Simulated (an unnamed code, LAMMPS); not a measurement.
# Settings and their price: glassy 67P2O5-33MgO (mol %) (80 atoms)

Density of this cell: 2.32 g/cm³. The cell holds 80 atoms: 20 P, 5 Mg and 55 O. Cell: a = 10.514 Å, b = 10.514 Å, c = 10.514 Å, α = 90.0°, β = 90.0°, γ = 90.0°. 80 atoms (20 P, 5 Mg, 55 O) placed at random at 2.32 g/cm³, melted at 4000 K for 10 ps at fixed volume with the Morse and Coulomb pair potential with partial charges (Pedone, Malavasi, Menziani, Cormack and Segre, J. Phys. Chem. B 110, 11780 (2006)). Quenched from 4000 K to 300 K at 25 K/ps and fixed volume, held 5 ps.

Geometry: as built.

Reference run: Kohn-Sham DFT, PBE, PAW (set soft_2), plane waves (unnamed code), cutoff 420 eV, Γ point, fixed occupations.

| Item | Value |
| --- | --- |
| r.m.s. force component | 1.723 eV/Å |
| pressure | 0.3107 GPa |
| gap (highest filled to lowest empty level) | 1.725 eV |
| SCF cycles | 10 |
| time | 21 s on 4 threads of AMD EPYC 7R43, shared host |

Variants, in no order:
A. cutoff 350 eV
B. cutoff 250 eV
C. functional BLYP

Q: Order the variants from the smallest to the largest r.m.s. change of the forces.

A, C, B.

```csv
variant,"Δ force, r.m.s. (meV/Å)",share of r.m.s. force (%)
A. cutoff 350 eV,7.65,0.444
C. functional BLYP,45.9,2.66
B. cutoff 250 eV,268,15.6
```

[Logs are printed without paths, hosts, clocks, repeated set-up lines and the standing remarks that a program may print on its own settings, such as how far it seeks lower states.]

[Hosts, paths, dates, database ids (printed as entryN), source tags and the programs' standing remarks are cut or masked in the printed files.]
